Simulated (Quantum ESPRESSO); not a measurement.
## Wannier-interpolated electron–phonon scattering in Mo (Im-3m)

Symmetry: Im-3m, No. 229, cubic system. The conventional cell has a = 3.113 Å, b = 3.113 Å, c = 3.113 Å, α = 90.00°, β = 90.00°, γ = 90.00°. Nearest to Mo lie 8 Mo at 2.70 Å.

```xyz
1
Lattice="-1.5567 1.5567 1.5567 1.5567 -1.5567 1.5567 1.5567 1.5567 -1.5567" Properties=species:S:1:pos:R:3 pbc="T T T"
Mo    0.0000    0.0000    0.0000
```

```yaml
method: DFT LDA, scalar-relativistic, plane waves, PseudoDojo 0.4.1 norm-conserving pseudopotentials
program: Quantum ESPRESSO 7.5
settings_of_one_run: cutoff 1088.5 eV, cold occupations, smearing width 0.2721 eV, n Wannier 9, projections Mo: s;p;d, frozen window top 2.5 eV over the Fermi level, coarse k mesh 8×8×8, 4×4×4 q-mesh, 12×12×12 k-mesh, fine q mesh 20×20×20, fine mesh 40×40×40, delta width 0 eV; 0 is adaptive, window 0.32 eV, temperatures (150, 200, 273, 300, 400, 500) K
cost: 13 runs, 1.6 h in all on 8 MPI ranks of Arm Neoverse N1, shared host (the runs of this entry)
notes: The last refinement of the mesh moved the resistivity by 15 %, so it is not converged, and no rank of the meshes against a measured value means much. N(E_F) runs from 0.33 to 0.37 states/eV a spin over these sums; λ is quoted for fine k 32×32×32, q 16×16×16, width 0.1 eV, and it is not converged. Between 150 and 500 K the resistivity rises by a factor of 3.41, against 3.33 for a straight line through the origin. A Bloch–Grüneisen curve with Θ = ħω_log/k_B would give 3.94, so the temperature dependence is not converged. The q mesh of ph.x (4×4×4), the k mesh and smearing of the ground state (12×12×12) and EPW’s coarse k mesh (8×8×8) were not varied. Only scattering by harmonic phonons counts; impurities, grain boundaries and thermal expansion are left out, and μ* is typed.
wannier_functions_band_error: 9 functions; 6 meV r.m.s.
coupling_constant_lambda_fine_k_32x32x32_q_16x16x16_width_0p1_ev_window_0p41_ev: 0.525
omega_log: 23.9 meV
tc_at_mu_star_0p13_allen_dynes: 2.6 K
resistivity_at_300_k_24x24x24: 6.31 μΩ cm
resistivity_at_300_k_32x32x32: 3.89 μΩ cm
resistivity_at_300_k_40x40x40: 4.47 μΩ cm
```

[The logs of pw.x and epw.x are selected lines.]

[Logs are printed without paths, hosts, clocks, repeated set-up lines and the standing remarks that a program may print on its own settings, such as how far it seeks lower states.]

[Hosts, paths, dates, database ids (printed as entryN), source tags and the programs' standing remarks are cut or masked in the printed files.]
